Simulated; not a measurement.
Rb2H2SO (Pm):

```xyz
6
Lattice="4.3758 0.0000 0.0543 0.0000 4.6590 0.0000 -1.2430 0.0000 7.0587" Properties=species:S:1:pos:R:3 pbc="T T T"
Rb    3.0539    3.4943    1.0997
Rb   -0.2775    1.1648    5.3192
S     0.8073    1.1648    2.0089
O     2.0636    3.4943    5.5251
H     1.8526    3.4943    4.5772
H     1.8987    1.1648    2.8088
```

How large are the leading components of χ(2) far below the gap, by density functional theory with PBE, without spin-orbit coupling?

By program:

```json
{"component": "xxx", "unnamed code, PBE, with local fields (pm/V)": "3.9"}
{"component": "xxz", "unnamed code, PBE, with local fields (pm/V)": "0.8"}
{"component": "xyy", "unnamed code, PBE, with local fields (pm/V)": "2.4"}
{"component": "xzz", "unnamed code, PBE, with local fields (pm/V)": "0.6"}
{"component": "yyz", "unnamed code, PBE, with local fields (pm/V)": "1.2"}
{"component": "zzz", "unnamed code, PBE, with local fields (pm/V)": "2.8"}
```

Sizes are given without sign. The space group Pm has no centre of inversion. A semilocal gap that is too small makes χ(2) too large.

Cells made by substitution are models, which may or may not match a known phase.

Measured cost of the runs behind these results (PBE, Rb2H2SO, 6 atoms, cutoff 420 eV), all on 2 threads of Intel Xeon Platinum 8488C (Sapphire Rapids), shared host:

| run | k-mesh | wall time |
| --- | --- | --- |
| cell relaxation | 5×5×4 | 84 s |
| SCF and bands | 5×5×3 | 6.6 s |
| dielectric response | 5×5×3 | 2.4 min |

[Logs are printed without paths, hosts, clocks, repeated set-up lines and the standing remarks that a program may print on its own settings, such as how far it seeks lower states.]
